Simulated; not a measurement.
# Bands by layer and vacuum level of the (100) face of K2S (18-atom slab), part 3 of 3

Wanted: the bands by layer, the work function or ionisation potential, and valence spectra of the (100) face of K2S (18-atom slab).

DFT, PBEsol, plane-wave PAW, default files, scalar-relativistic.

So far, work function, upper face (eV): step 3 (relaxation) 6.38. Also gap on the k-mesh (eV): step 2 (the crystal that the slab is cut from) 2.29.

## Step 4: Layer-resolved bands, DOS and potential (continued)

A(k,E), top over k along the path and E. Zero: Fermi level.

Ten even steps from '_' (0.00 eV⁻¹) to '@' (3.54 eV⁻¹), each cell a mean:
```
--------::..::::::::..::------------------::..::::::..::----
______..::::::....::::::..________________::::::....::::..__
____________........__________________________......________
____________________________________________________________
____________________________________________________________
____________________________________________________________
____________________________________________________________
____________________________________________________________
____________________________________________________________
%%%%%%@@@@@@@@@@@@@@@@@@@@@@@@@@@@%%%%%%@@@@@@@@@@@@@@@@@@@@
======----------------------------======--------------------
____________________________________________________________
____________________________________________________________
____________________________________________________________
____________________________________________________________
____________________________________________________________
____________________________________________________________
____________________________________________________________
____________________________________________________________
____________________________________________________________
____________________________________________________________
____________________________________________________________
```
Columns: k along the path (Å⁻¹) from 0 to 3.40 (not evenly spaced); rows upwards: E (eV) from -7.7 to 5.7.

A(k,E), middle over k along the path and E. Zero: Fermi level.

Ten even steps from '0' (0.00 eV⁻¹) to '9' (3.26 eV⁻¹), each cell a mean:
```
567764444455555787777644444555
455456666677777655665566666777
001222122112343211112211221123
001111111112444321122211111134
444333222232101233333332222311
100001111110000000000011111000
000000000000000000000000000000
000000000000000000000000000000
000000000000000000000000000000
111100000000111111111000000001
778889999988888888888889999888
666666555566666666666665555666
111000000000000000000000000000
000000000000000000000000000000
000000000000000000000000000000
000000000000000000000000000000
000000000000000000000000000000
000000000000000000000000000000
000000000000000000000000000000
000000000000000000000000000000
000000000000000000000000000000
000000000000000000000000000000
```
Columns: k along the path (Å⁻¹) from 0 to 3.40 (not evenly spaced); rows upwards: E (eV) from -7.7 to 5.7.

A(k,E), bottom over k along the path and E. Zero: Fermi level.

Ten even steps from '0' (0.01 eV⁻¹) to '9' (4.23 eV⁻¹), each cell a mean:
```
767766677666677667666556776667
886566533466777766677665335667
345765533468886456435654335788
554334699877667843465457997766
014566654434555675687655554345
244454322331010124311243223211
964311111113222333323211111232
443222211223212333333322112331
013100011100243223332000110003
000221000002211110001210000121
000001222220000000000022222100
000000000000000000000000000000
221111233222222111111112332222
666777655666666777777776556666
000000000000000000000000000000
000000000000000000000000000000
000000000000000000000000000000
000000000000000000000000000000
000000000000000000000000000000
000000000000000000000000000000
000000000000000000000000000000
000000000000000000000000000000
```
Columns: k along the path (Å⁻¹) from 0 to 3.40 (not evenly spaced); rows upwards: E (eV) from -7.7 to 5.7.

Peaks of A(k,E) at the labelled points: for each region the eleven nearest the zero at most, each over 6 % of that point's highest, and the highest may be left out; weight and spread sum the levels within three half widths or 0.3 eV, so near peaks share levels. Peaks of the spectral function, the first 40 of 189 rows:

```tsv
point	weight on	E (eV)	A (1/eV)	weight near the peak	rms spread of levels (eV)
(½,0)	total	-2.14	4.033	1	0
(½,0)	total	-1.68	7.243	2	0
(½,0)	total	-1.16	9.029	3	0.055
(½,0)	total	-0.76	11	5	0.121
(½,0)	total	-0.52	9.629	6	0.16
(½,0)	total	-0.12	10.14	5	0.14
(½,0)	total	0.98	3.729	1	0
(½,0)	total	1.52	4.456	2	0.109
(½,0)	total	1.74	5.229	4	0.182
(½,0)	total	1.94	7.618	3	0.103
(½,0)	total	2.28	4.226	1	0
(½,0)	top	-0.52	3.5	1.173	0.097
(½,0)	top	-0.12	4.197	2.114	0.094
(½,0)	top	0.04	4.204	2.113	0.094
(½,0)	top	3.66	0.615	0.186	0
(½,0)	top	5.24	3.259	1.016	0.006
(½,0)	middle	-1.68	1.065	0.267	0
(½,0)	middle	-1.14	4.578	1.351	0.014
(½,0)	middle	-0.74	4.673	1.584	0.071
(½,0)	middle	-0.38	1.625	0.526	0.095
(½,0)	middle	2.3	0.288	0.049	0
(½,0)	middle	2.8	2.921	0.892	0
(½,0)	middle	3.16	1.116	0.276	0
(½,0)	middle	4.1	0.425	0.093	0
(½,0)	middle	4.8	3.217	1.042	0.043
(½,0)	middle	5.26	2.81	0.802	0.026
(½,0)	bottom	-2.58	5.78	1.773	0
(½,0)	bottom	-2.14	2.852	0.799	0
(½,0)	bottom	-1.7	0.481	0.086	0
(½,0)	bottom	0.98	3.146	0.912	0
(½,0)	bottom	1.52	3.984	1.896	0.109
(½,0)	bottom	1.74	4.721	3.824	0.181
(½,0)	bottom	1.94	6.905	2.883	0.103
(½,0)	bottom	3.6	5.399	1.628	0
(½,0)	bottom	4.1	2.642	0.685	0
(½,0)	bottom	4.56	2.83	0.932	0.11
(½,0)	bottom	4.9	5.829	2.044	0.059
Γ	total	-2.24	6.911	2	0
Γ	total	-1.84	4.23	1	0
Γ	total	-1.34	10.27	3	0.019
```

The DOS has structure finer than the step of the table below, so its rows give means over 1 eV, whole bins alone (the curve runs from -30.0 to 5.42 eV). Peaks (eV: height): total -15.5: 32.7, -14.2: 30.2, -13.2: 33.9, -12.2: 30.1; S 3p -2.4: 9.73, -1.6: 11.2, -0.5: 20.1, -0.1: 26.7; K 3p -15.5: 32.4, -14.2: 29.8, -13.2: 33.3, -12.2: 29.7; S 3s -11.5: 6.73, -10.7: 6.89, -10.1: 6.67, -9.7: 10.3; K 4s 2.6: 2.58, 4.1: 3.17, 4.8: 4.88, 5.2: 4.61.

* holds the states left over by the projection beside any projected weight of its own. The DOS by E, zero at the Fermi level; means over each step; values in states/eV/cell:

```tsv
E (eV)	total	S 3p	K 3p	S 3s	K 4s	K 4p*	K 3s
-29	9.49	0.0171	2.6e-4	8.6e-4	0.0936	0	9.38
-28	0.689	0.00159	0	1.0e-4	0.00665	0	0.681
-27	0	0	0	0	0	0	0
-26	0	0	0	0	0	0	0
-25	0	0	0	0	0	0	0
-24	0	0	0	0	0	0	0
-23	0	0	0	0	0	0	0
-22	0	0	0	0	0	0	0
-21	0	0	0	0	0	0	0
-20	0	0	0	0	0	0	0
-19	0	0	0	0	0	0	0
-18	0	0	0	0	0	0	0
-17	0	0	0	0	0	0	0
-16	5.09	0.00992	5.04	0.0152	0.0237	0	0
-15	7.40	0.0146	7.35	0.0183	0.0244	0	0
-14	16.9	0.0742	16.6	0.132	0.106	0	0
-13	31.1	0.135	30.5	0.241	0.173	0	0
-12	12.7	0.0643	11.4	1.07	0.134	0.00374	0
-11	2.67	4.5e-4	0.0568	2.34	0.192	0.0753	0
-10	6.33	9.6e-4	0	5.50	0.448	0.384	0
-9	1.87	2.5e-4	0	1.65	0.0939	0.126	0
-8	0	0	0	0	0	0	0
-7	0	0	0	0	0	0	0
-6	0	0	0	0	0	0	0
-5	0	0	0	0	0	0	0
-4	0	0	0	0	0	0	0
-3	2.29	1.86	0	0.00740	0.355	0.0689	0
-2	7.20	6.29	0	0.0213	0.645	0.250	0
-1	14.9	13.0	0	0.0572	1.36	0.540	0
0	13.2	11.3	0	0.0345	1.23	0.581	0
1	2.47	0.0955	0	0.0224	1.01	1.35	0
2	3.48	0.146	0	0.0979	1.21	2.03	0
3	9.48	0.442	0	0.197	2.32	6.53	0
4	12.8	0.452	0	0.183	2.74	9.42	0
```

This run's widths, added to any smearing of the DOS itself: Gaussian 0.15 eV, Lorentzian 0.05 eV plus 0.08 an eV of depth. Table of intensity by binding energy, zero at the Fermi level; values in % of the maximum within 13 eV:

```tsv
binding energy (eV)	21.2 eV	100 eV	1486.7 eV	5414.7 eV
-1	0.457	0.530	0.793	0.948
0	60.8	62.3	31.9	17.1
1	15.0	6.20	16.7	14.2
2	3.22	1.49	4.47	4.38
3	0.996	0.692	2.10	2.49
4	0.161	0.451	1.34	1.87
5	0.0765	0.529	1.59	2.31
6	0.0460	0.707	2.13	3.19
7	0.0311	1.07	3.20	5.00
8	0.0225	2.02	6.02	10.2
9	-	7.41	22.3	42.9
10	-	11.8	40.0	83.6
11	-	10.6	29.3	45.8
12	-	44.6	80.1	66.6
13	-	26.7	92.0	79.1
14	-	10.5	54.0	49.6
15	-	5.63	31.6	29.8
16	-	3.38	19.4	18.9
17	-	1.49	7.30	7.96
18	-	0.933	4.23	5.35
19	-	0.693	3.11	4.59
20	-	0.578	2.65	4.53
21	-	0.531	2.54	4.94
22	-	0.535	2.69	5.81
23	-	0.596	3.14	7.33
24	-	0.738	4.02	9.94
25	-	1.03	5.72	14.6
26	-	1.68	9.25	24.1
27	-	3.29	17.7	46.0
28	-	7.25	38.4	100
29	-	8.71	56.3	156
```

Maxima picked by a test of local sharpness, so broad peaks and shoulders can be missing; peaks within 0.45 eV of a curve's cut are left out. Valence peaks, by row:

```tsv
photon energy (eV)	binding energy (eV)	height (% of the maximum within 13 eV)	main shell	its share (%)
21.2	2.4	6.452	S 3p	99.32
21.2	0.1	100	S 3p	99.9
100	28.65	9.309	K 3s	98.81
100	12.25	51.88	K 3p	96.86
100	9.6	16.58	S 3s	85.85
100	0.1	100	S 3p	99.64
1487	29	56.34	K 3s	99.44
1487	12.45	100	K 3p	94.66
1487	9.6	49.13	S 3s	88.78
1487	2.4	8.473	S 3p	84.17
1487	0.45	33.47	S 3p	91.58
1487	0.1	52.83	S 3p	97.24
5415	29.15	157.3	K 3s	99.77
5415	12.7	80.96	K 3p	86.51
5415	9.65	100	S 3s	94.85
5415	2.45	8.165	S 3p	63.42
5415	0.5	23.63	S 3p	72.36
5415	0.15	28.35	S 3p	88.06
```

The planar mean, electrostatic potential oscillates, so the rows of the table below give means over windows of 2 Å about each position, cut where the curve ends. Its maxima inside the range that stand out by 2 % of the span (Å: eV): 8.2: -0.182, 9.6: 0.201, 11.7: 0.691, 13.3: 1.01, 15.4: 0.784, 16.9: 1.69, 19.0: 1.16, 20.6: 2.10, 22.7: 1.44, 24.3: 2.66, 32.2: 6.37. Its minima: 7.0: -7.66, 8.7: -1.08, 10.7: -6.40, 12.4: -0.303, 14.4: -5.59, 16.0: 0.118, 18.0: -5.28, 19.6: 0.476, 21.7: -4.89, 23.2: 0.841, 25.5: -4.49.

From the Fermi level. Table of planar mean, electrostatic potential by z; means over each step:

```tsv
z (Å)	planar mean, electrostatic potential (eV)
0	3.67
2	2.74
4	2.42
6	-1.90
8	-2.46
10	-2.72
12	-0.644
14	-2.38
16	0.493
18	-2.14
20	1.04
22	-1.78
24	1.12
26	-1.67
28	5.29
30	6.37
32	6.24
34	4.99
```

Shapes are the site's partial DOS without matrix elements, which overweights lines from ligand s bands. Table of intensity by emission energy less the core level's binding energy, zero at the Fermi level; read off at these points; values in % of the unpolarised maximum:

```tsv
emission energy less the core level's binding energy (eV)	S K-beta	S K-beta, E along x	S K-beta, E along y	S K-beta, E along z	S L2,3
-29.0	0.0868	0.0898	0.0898	0.0793	0.125
-28.0	0.0771	0.0798	0.0798	0.0703	0.137
-27.0	0.0654	0.0667	0.0667	0.0612	0.150
-26.0	0.0615	0.0620	0.0620	0.0587	0.169
-25.0	0.0625	0.0626	0.0626	0.0603	0.193
-24.0	0.0661	0.0660	0.0660	0.0642	0.223
-23.0	0.0716	0.0714	0.0714	0.0697	0.260
-22.0	0.0788	0.0785	0.0785	0.0769	0.309
-21.0	0.0880	0.0877	0.0877	0.0860	0.373
-20.0	0.100	0.0996	0.0996	0.0977	0.459
-19.0	0.116	0.116	0.116	0.114	0.583
-18.0	0.140	0.140	0.140	0.137	0.769
-17.0	0.183	0.182	0.182	0.179	1.09
-16.0	0.272	0.272	0.272	0.266	1.76
-15.0	0.419	0.420	0.420	0.410	3.03
-14.0	0.656	0.663	0.663	0.637	5.70
-13.0	0.848	0.865	0.865	0.806	10.9
-12.0	0.695	0.726	0.726	0.623	27.6
-11.0	0.476	0.487	0.487	0.444	54.6
-10.0	0.457	0.458	0.458	0.444	96.4
-9.0	0.529	0.527	0.527	0.519	52.6
-8.0	0.672	0.668	0.668	0.661	10.9
-7.0	0.919	0.912	0.912	0.907	4.32
-6.0	1.37	1.36	1.36	1.35	2.37
-5.0	2.32	2.30	2.30	2.30	1.51
-4.0	5.17	5.13	5.13	5.16	1.06
-3.0	21.4	21.3	21.3	21.4	0.948
-2.0	50.1	50.1	50.1	49.7	1.09
-1.0	90.4	90.1	90.1	89.2	1.84
-0.6	99.8	98.5	98.5	98.2	2.07
0.0	71.6	68.9	68.9	68.5	1.09
1.0	11.8	11.3	11.3	11.2	0.337
```

Shapes are the site's partial DOS without matrix elements, which overweights lines from ligand s bands. Emission peaks, by row:

```tsv
line	energy (eV)	height (%)
S K-beta	-0.6	100
S K-beta, E along x	-0.6	98.72
S K-beta, E along y	-0.6	98.72
S K-beta, E along z	-0.6	98.35
S L2,3	-9.8	100
```

The spectra weight each projected shell by its atomic cross section (Dirac–Hartree–Slater) and angular factor, for linear light with the analyser at 30° from the polarisation. Broadening, on top of any smearing of the DOS itself: a Gaussian of 0.15 eV and a Lorentzian of 0.05 eV plus 0.08 times the binding energy (full widths), Fermi edge at 300 K. Each atom is damped by exp[−depth/(λ cos θ)], θ = 60° from the normal, λ from the universal curve. Curves are cut 10 eV under the photon energy, above any shell that the free atom's threshold puts out of reach, or at the lower edge of the window: 8.7 eV at 21.2 eV, 30 eV at 100 eV, 30 eV at 1486.7 eV and 30 eV at 5414.7 eV. A star in tables and legends marks shells that hold the states left over by the projection (0.7 % of the filled ones), a stand-in for orbitals that the files don't project on. Dipole terms alone, which is rough above 3 keV; no background, satellites or final-state effects.

Share of each shell in the spectrum's area (%), by photon energy:

```tsv
shell	21.2 eV	100 eV	1486.7 eV	5414.7 eV
S 3s	0.0	10.9	14.6	22.5
S 3p	99.6	26.0	7.8	3.0
K 3s	0.0	12.5	26.5	47.7
K 3p	0.0	50.4	50.7	25.9
```

The window's lower edge cuts through K 3s, so the shares at energies that reach it are artefacts of the cut.

Regions along c: top from 24.4 to 30.7 Å, middle from 14.5 to 19.1 Å, bottom from 3.0 to 9.8 Å.

States with weight above 0.08 nearest the zero at (½,0) of the zone, within the window kept, -2.8 to 6.0 eV (levels that the program groups as degenerate share a row):

```tsv
E (eV)	weight, total	weight, top	weight, middle	weight, bottom
-1.26	1.00	0.00	0.02	0.00
-1.15	2.00	0.01	1.33	0.01
-0.78	2.00	0.19	0.49	0.00
-0.73	1.00	0.00	0.94	0.00
-0.52	2.00	0.98	0.15	0.00
-0.36	1.00	0.00	0.35	0.00
-0.13	2.00	0.94	0.03	0.00
-0.04	1.00	0.19	0.00	0.00
0.06	1.00	0.99	0.00	0.00
0.97	1.00	0.00	0.00	0.91
```

The largest force component on a free atom is 0.017 eV/Å, so the atoms are at rest for these settings too. At the Fermi level the DOS is 21.16 states/eV a cell, and on the broadened curves S 3p holds 89 % of the total there.

## Step 5: Maps in the surface zone

Analysers record intensity over the zone at fixed energy, so the same weights are taken on a square grid of wave vectors.

input.yaml

```yaml
crystal:
  lattice:
    - [5.2262262197, 0.0, 0.0]
    - [-5.2262262197, 5.2262262197, 0.0]
    - [0.0, 0.0, 34.32525]
  atoms:
    - { symbol: S, position: [1.0, 1.0, 0.7777755915] }
    - { symbol: K, position: [0.5, 0.5, 0.7392495167] }
    - { symbol: K, position: [0.5, 1.0, 0.7392495167] }
    - { symbol: S, position: [1.0, 0.5, 0.6822314878] }
    - { symbol: K, position: [0.5, 1.0, 0.6321744934] }
    - { symbol: K, position: [0.5, 0.5, 0.6321744934] }
    - { symbol: S, position: [1.0, 1.0, 0.5762782059] }
    - { symbol: K, position: [0.5, 0.5, 0.5257146928] }
    - { symbol: K, position: [0.5, 1.0, 0.5257146928] }
    - { symbol: S, position: [1.0, 0.5, 0.4697119175] }
    - { symbol: K, position: [0.5, 1.0, 0.419254048] }
    - { symbol: K, position: [0.5, 0.5, 0.419254048] }
    - { symbol: S, position: [1.0, 1.0, 0.365423413] }
    - { symbol: K, position: [0.5, 0.5, 0.311592778] }
    - { symbol: K, position: [0.5, 1.0, 0.311592778] }
    - { symbol: S, position: [1.0, 0.5, 0.257762143] }
    - { symbol: K, position: [0.5, 1.0, 0.203931508] }
    - { symbol: K, position: [0.5, 0.5, 0.203931508] }
kpoints:
  mp_grid: { grid: [8, 8, 1] }
scf:
  occupations: { method: fermi_dirac, width: 0.02 }
  n_extra_bands: 32
hamiltonian:
  xc: pbesol
  pseudopotentials: { kind: paw }
output:
  forces: true
  write_potential: true
  volumetric_format: []
  eigenstates:
    kpoints:
      - [0.1233042, 0.0, 0.0]
      - [0.2328911, -0.109587, 0.0]
      - [0.3424781, -0.219174, 0.0]
      - [0.4520651, -0.3287609, 0.0]
      - [-0.4383479, -0.4383479, 0.0]
      - [-0.3287609, 0.4520651, 0.0]
      # [... 37 more points ...]
      - [0.0, -0.109587, 0.0]
      - [0.0, 0.0, 0.0]
    e_range: [-3.0, 1.5]
    unfold:
      supercell_matrix: [[1, 0, 0], [0, 1, 0], [0, 0, 1]]
      layers:
        axis: 3
        edges: [0.087399, 0.284677, 0.423817, 0.55789, 0.710739, 0.894307]
efield:
  axis: 3
  dipole_correction: true
```

The run is started by

```console
dft run input.yaml --threads 4 --pin off --max-ram 14336MiB --backend cpu --events-out ev --progress --plain --runs-dir out
```

Numbers of over 12 decimals in the logs are rounded to 6 here.

Output:

```text
[...]
Crystal: 18 atoms, lattice volume = 937.541 Å³
Basis set: ecut = 420 eV, 18419 PW (Γ), exchange–correlation on 72×100×480 points (8 copies of the dense FFT grid, shifted against one another)
Bands: 104, of which v1, the nominal top of the filled ones, is band 72 counted from 1 (71 counted from 0)
Symmetry: 8 space group operations
[...]
k-points: 15 of 64
[...]
SCF iter   1: F=—  HF=-23517.650297 eV  |F-HF|=—  |Δ(HF+E_count)|=         —  Δρ=5.18e-3  dr2=1.14e1  ethr=1.77e-3  p=-0.422 e·Å  D=-8.15e-2 V/Å  ΔV_dip=2.80 eV  dr2_dipole=1.80e1  V_vac-E_F(+/−)=6.37/3.57 eV  ⟨swp⟩=9.4  Hψ=8316  notcnv=0  defer=232
[...]
SCF iter  22: F=-23517.269731 eV  HF=-23517.269731 eV  |F-HF|=3.27e-8  |Δ(HF+E_count)|=   5.36e-8  Δρ=1.28e-6  dr2=5.98e-8  ethr=6.94e-11  p=-0.554 e·Å  D=-1.07e-1 V/Å  ΔV_dip=3.67 eV  dr2_dipole=1.24e-9  V_vac-E_F(+/−)=6.37/2.70 eV  ⟨swp⟩=26.2  Hψ=15373  notcnv=0
[...]
SCF 1 converged in 22 iterations: F = -23517.269731 eV  dr2 = 5.98e-8
[...]
SCF converged after 22 iterations
Free energy (F): -23517.269731 eV
[...]
Internal energy: -23517.237906 eV  (E = F + TS)
E sigma→0 (E₀):  -23517.253819 eV
Entropy (-TS):   -0.031825 eV (-1.768 meV/atom)
Fermi energy:    0.622241 eV
Dipole field:    D = -0.106912 V/Å  (p = -0.553928 e·Å, saw-weighted, corrected)
Work function:   Φ+ = 6.3722 eV   Φ− = 2.6997 eV (in doubt: plateau slope 1.9e-2 eV/Å)
[...]
--- Forces (eV/Å), atoms counted from 1 ---
  atom   1  S     -0.00000000     0.00000000     0.01323837
  atom   2  K      0.00000000    -0.00000000    -0.00656319
  atom   3  K     -0.00000000     0.00000000    -0.00656319
  atom   4  S      0.00000000     0.00000000    -0.01739287
  atom   5  K      0.00000000     0.00000000     0.00804253
  atom   6  K      0.00000000     0.00000000     0.00804253
  atom   7  S      0.00000000     0.00000000    -0.00076365
  atom   8  K      0.00000000     0.00000000    -0.00512243
  atom   9  K      0.00000000     0.00000000    -0.00512243
  atom  10  S      0.00000000     0.00000000     0.01036387
  atom  11  K     -0.00000000     0.00000000     0.05223302
  atom  12  K     -0.00000000     0.00000000     0.05223302
  atom  13  S      0.00000000     0.00000000    -0.38083666
  atom  14  K      0.00000000     0.00000000     0.21959633
  atom  15  K      0.00000000     0.00000000     0.21959633
  atom  16  S      0.00000000     0.00000000    -0.50163972
  atom  17  K      0.00000000     0.00000000     0.17062008
  atom  18  K     -0.00000000     0.00000000     0.17062008
  max |Σ_I F_I| component: 5.82e-4 eV/Å
--- Band table (eV; the first three rows and the last of 15) ---
  k-point 0: bands = [... 68 lower, 0.2874, 0.4778, 0.4778, 0.6272, 0.6272, 1.4461, 2.2431, 2.8493, ... 28 higher]
  k-point 1: bands = [... 68 lower, 0.3050, 0.4614, 0.4818, 0.5856, 0.6237, 1.5344, 2.3885, 2.9258, ... 28 higher]
  k-point 2: bands = [... 68 lower, 0.3037, 0.4582, 0.4923, 0.5092, 0.6145, 1.7504, 2.5801, 3.0643, ... 28 higher]
  k-point 14: bands = [... 68 lower, 0.4884, 0.4884, 0.5868, 0.6861, 1.5967, 2.1302, 2.3490, 2.5682, ... 28 higher]
```

Run time: 5.2 min. Hardware: 4 threads of Arm Neoverse V1, shared host; peak memory 3.9 GiB.

A(k, E = -0.30 eV), top over kx and ky. Zero: Fermi level; centre [0, 0, 0]; axes [1, 0, 0], [0, 1, 0].

Ten even steps from '0' (1.70 eV⁻¹) to '9' (3.06 eV⁻¹):
```
75744757875744757
57523675557632575
75211367676311257
42100134443100124
43100134443100134
76311367676311367
57633675557633675
75744757875744757
85644658985644658
75744757875744757
57633675557633675
76311367676311367
43100134443100134
42100134443100124
75211367676311257
57523675557632575
75744757875744757
```
Columns: kx (Å⁻¹) from -1.05 to 1.05; rows upwards: ky (Å⁻¹) from -1.05 to 1.05.

A(k, E = -0.80 eV), top over kx and ky. Zero: Fermi level; centre [0, 0, 0]; axes [1, 0, 0], [0, 1, 0].

Ten even steps from '0' (0.50 eV⁻¹) to '9' (1.02 eV⁻¹):
```
00000000000000000
00122100000122100
01466310001366410
02699510001599620
02699510001599620
01355310001355310
00111100000111100
00000000000000000
00000000000000000
00000000000000000
00111100000111100
01355310001355310
02699510001599620
02699510001599620
01466310001366410
00122100000122100
00000000000000000
```
Columns: kx (Å⁻¹) from -1.05 to 1.05; rows upwards: ky (Å⁻¹) from -1.05 to 1.05.

In the map at -0.30 eV the intensity peaks 0.00 Å⁻¹ from the map's centre (the map runs past the first zone), and 100 % of the points pass 30 % of that peak; the grid step of 0.13 Å⁻¹ is coarse against sharp contours.

## Step 6: Results

```
work function : 6.37 eV (other face 2.70 eV)
```

In words: The Fermi level of the (100) face of K2S (18-atom slab) lies 6.37 eV (other face 2.70 eV) below the vacuum. Only the strongest levels a point were stored, too few to count surface states. At 1486.7 eV the valence spectrum has its highest listed peaks within 13 eV at 0.1 eV (S 3p), 0.5 eV (S 3p), 9.6 eV (S 3s) and 12.4 eV (K 3p). The shell named is the one with most of the intensity, cross sections included, not always the one with most states there. In the main run, from 1486.7 eV towards hard X-rays the K 3s share grows by 21 points, as its cross section falls more slowly with photon energy than those of the shells it gains on. The window's lower edge cuts through the K 3s line, so its counts, centres and shares of the area are artefacts of the cut. The program warns of density or levels in the vacuum in some of these runs, so vacuum levels and energy differences can be a little off.

[Logs are printed without paths, hosts, clocks, repeated set-up lines and the standing remarks that a program may print on its own settings, such as how far it seeks lower states.]

[Hosts, paths, dates, database ids (printed as entryN), source tags and the programs' standing remarks are cut or masked in the printed files.]

[Maps of the electrostatic potential energy from the program leave out the sawtooth potential of an applied field or a dipole correction, so their vacuum need not be flat; work functions include it.]
